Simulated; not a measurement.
# Optical spectrum of GaS (model structure), level by level, part 2 of 2

Settings are changed, step by step, from a base run on GaS (model structure). The cell was made here by substitution or stacking, whether or not such a phase is known.

DFT, PBE, plane-wave PAW, default files, scalar-relativistic, independent-particle optical response without local fields.

So far. Step 4 (Spin-orbit coupling): The static polarisability stays at 4.00 Å, the least direct gap stays at 2.47 eV, the onset stays at 3.05 eV and the strongest peak stays at 4.81 eV, at 7.3 times the base run's time. Step 5 (Line width, 0.2 eV): The static polarisability stays at 4.00 Å, the least direct gap stays at 2.47 eV, the onset goes from 3.05 to 2.96 eV and the strongest peak goes from 4.81 to 4.87 eV, at about the same cost.

**7. Functional LDA (continued)**

Level of this step: DFT, LDA, plane-wave PAW, default files, scalar-relativistic, independent-particle optical response without local fields.

The absorbance of the free sheet has structure finer than the step of the table below, so its rows give means over 0.25 eV, whole bins alone (the curve runs from 0 to 10 eV). Peaks (eV: height): base run 4.050: 13.6, 4.800: 31.4, 7.050: 20.2; functional LDA 4.000: 13.3, 4.650: 32.3, 6.850: 21.4.

The runs together. Table of absorbance of the free sheet by photon energy; means over each step:

```tsv
photon energy (eV)	base run (%)	functional LDA (%)
2.50	0	0
2.75	9.6e-5	0.0508
3.00	0.474	3.16
3.25	4.92	6.05
3.50	6.36	6.53
3.75	7.75	8.44
4.00	11.8	11.7
4.25	6.27	7.65
4.50	11.4	23.7
4.75	29.5	30.2
5.00	28.7	27.8
5.25	27.2	23.5
5.50	21.4	19.0
5.75	18.4	18.1
6.00	16.8	15.7
6.25	15.2	14.7
6.50	14.4	15.5
6.75	16.5	19.1
7.00	19.7	19.7
7.25	19.5	18.5
7.50	17.7	15.5
7.75	14.6	13.5
8.00	12.1	10.8
8.25	9.90	9.01
8.50	9.70	9.20
8.75	9.69	9.85
9.00	9.43	8.82
9.25	8.00	7.13
9.50	7.00	6.65
9.75	5.78	5.83
```

The static polarisability goes from 4.00 to 4.24 Å, the least direct gap goes from 2.47 to 2.30 eV, the onset goes from 3.05 to 2.89 eV and the strongest peak goes from 4.81 to 4.65 eV, at about the same cost.

**8. Biaxial strain, x -2.0 %, y -2.0 %**

Deforming the cell changes overlaps and with them gaps and oscillator strengths.

This step: DFT, PBE, plane-wave PAW, default files, scalar-relativistic, independent-particle optical response without local fields.

Input file input.yaml:

```yaml
crystal:
  lattice:
    - [6.1597520023, -8.7e-09, 0.0]
    - [3.0798760036, 1.778167234, 0.0]
    - [0.0, 0.0, 19.64]
  atoms:
    - { symbol: Ga, position: [0.6666666667, 0.0, 0.4370866701] }
    - { symbol: Ga, position: [0.6666666667, 0.0, 0.5629133299] }
    - { symbol: S, position: [0.0, 0.0, 0.3819234799] }
    - { symbol: S, position: [0.0, 0.0, 0.6180765201] }
kpoints:
  mp_grid: { grid: [15, 15, 1] }
scf:
  occupations: { method: fixed }
hamiltonian:
  xc: pbe
  pseudopotentials: { kind: paw }
output:
  optics:
    e_range: [0, 10]
    de: 0.05
    sigma: 0.1
    nscf_kmesh: { grid: [27, 27, 1] }
    bands: { spectra_wanted_up_to: 10 }
```

On the command line:

```sh
$ dft run input.yaml --threads 4 --pin off --max-ram 8192MiB --backend cpu --events-out ev --progress --plain --runs-dir out
```

Numbers of over 12 decimals in the logs are rounded to 6 here.

Log:

```text
[...]
Crystal: 4 atoms, lattice volume = 215.118 Å³
Basis set: ecut = 420 eV, 4151 PW (Γ)
Bands: 23, of which v1, the nominal top of the filled ones, is band 19 counted from 1 (18 counted from 0)
[...]
k-points: 27 of 225 (time reversal used)
[...]
SCF 1 converged in 9 iterations: F = -9372.754458 eV  dr2 = 5.57e-12
[...]
SCF converged after 9 iterations
Free energy (F): -9372.754458 eV
[...]
Fermi energy:    -1.486626 eV
[...]
(head of the table of spectra)
# eps_inf(xx yy zz) = 3.548765 3.548765 3.300468
# eps_inf_bands = all
# eps_inf_summed_bands(xx yy zz) = 3.514989 3.514989 3.262875
# eps_inf_completed(xx yy zz) = 3.548765 3.548765 3.300468
# k_sum = mesh_cells
# eps2_relative_error = 0.0074
# eps_inf_relative_error = 0.0039
# f_sum_n_eff(xx yy zz) = 16.553087 16.553087 16.263335 of n_electrons = 38.000000
# f_sum_n_eff_momentum_only(xx yy zz) = 18.931719 18.931719 18.456996
# n_bands = 44
# n_bands_set_by = photon_energy
# valid_up_to_ev = 14.685329
# evaluated_top_ev = 31.100000
# all_electron_strengths = true
# band_completion = completed
# lanczos_steps = 9
# wanted_up_to_ev = 10.000000
# change_inside_cells = 0.0002 (estimated)
```

It took 44 s on 4 threads of Arm Neoverse V2, shared host; peak memory 1.5 GiB.

Numbers from this step:

- static polarisability along x: 3.983 Å
- onset (0.5 % absorbance, or the direct gap if higher): 3.112 eV
- strongest absorbance peak: 5.073 eV
- peak absorbance: 30.30 %
- least direct gap on the mesh: 2.872 eV
- spectra valid up to: 14.69 eV
- program's estimate of the k-sum error in Im epsilon: 0.74 %
- electrons in the f-sum: 16.55

The atoms keep their fractional positions in the strained cell; they aren't relaxed.

The absorbance of the free sheet has structure finer than the step of the table below, so its rows give means over 0.5 eV, whole bins alone (the curve runs from 0 to 10 eV). Peaks (eV: height): base run 4.05: 13.6, 4.80: 31.4, 7.05: 20.2; biaxial strain, x -2.0 %, y -2.0 % 4.05: 17.3, 5.05: 30.2, 7.30: 21.5.

The runs together. Table of absorbance of the free sheet by photon energy; means over each step:

```tsv
photon energy (eV)	base run (%)	biaxial strain, x -2.0 %, y -2.0 % (%)
2.5	0	0
3.0	1.20	0.498
3.5	6.43	5.48
4.0	10.1	11.5
4.5	13.8	7.70
5.0	29.1	28.3
5.5	21.9	26.2
6.0	17.0	18.1
6.5	14.7	17.2
7.0	19.1	19.9
7.5	17.5	18.9
8.0	12.1	13.9
8.5	9.72	9.78
9.0	9.22	9.48
9.5	6.82	8.00
```

The static polarisability goes from 4.00 to 3.98 Å, the least direct gap goes from 2.47 to 2.87 eV, the onset goes from 3.05 to 3.11 eV and the strongest peak goes from 4.81 to 5.07 eV, at about the same cost.

**9. Cost and result**

Missteps, static runs and runs along another axis are left out of this table.

Times are for 4 threads of Arm Neoverse V2, shared host. The runs compared:

```tsv
no.	run	least direct gap on the mesh (eV)	static polarisability along x (Å)	strongest absorbance peak (eV)	onset (0.5 % absorbance, or the direct gap if higher) (eV)	time	memory (GiB)
1	spectrum	2.472	3.999	4.811	3.051	44 s	1.5
2	spin-orbit coupling	2.469	3.999	4.813	3.047	5.3 min	4.0
3	line width, 0.2 eV	2.472	4.001	4.870	2.957	45 s	1.5
4	functional LDA	2.299	4.243	4.648	2.893	45 s	1.5
5	biaxial strain, x -2.0 %, y -2.0 %	2.872	3.983	5.073	3.112	44 s	1.5
```

**10. Results**

| Quantity | Value |
| --- | --- |
| static polarisability along x | 4.00 Å |
| onset (0.5 % absorbance, or the direct gap if higher) | 3.05 eV |
| strongest absorbance peak | 4.81 eV |
| peak absorbance | 31.4 % |

In words: The static polarisability, missteps apart, moves most in “functional LDA” (+6 %). It changes by under 1 % in “biaxial strain, x -2.0 %, y -2.0 %”, “line width, 0.2 eV” and “spin-orbit coupling”. The absorbance passes 0.5 % only at 3.05 eV, 0.58 eV above the least direct gap: the lowest transitions are weak or forbidden for this polarisation, or few states take part. Across the runs of step 9 the least direct gap on the mesh runs from 2.30 eV (functional LDA) to 2.87 eV (biaxial strain, x -2.0 %, y -2.0 %), while the wall time spans a factor of 7.3. Excitons and phonon-assisted transitions are missing, and so are local fields; PBE gaps are as a rule too small, which pulls the onset down and the polarisability up. In the base run ε includes the program's bounded estimate of what the bands above those summed add. In the base run the cell is 19.6 Å high, and the in-plane polarisability is (ε − 1) times that height over 4π; a run in another cell uses its own height. Besides steps told in other documents, this task had 1 step that the program refused or didn't finish; those not told in a step above aren't shown.

[Logs are printed without paths, hosts, clocks, repeated set-up lines and the standing remarks that a program may print on its own settings, such as how far it seeks lower states.]

[Hosts, paths, dates, database ids (printed as entryN), source tags and the programs' standing remarks are cut or masked in the printed files.]
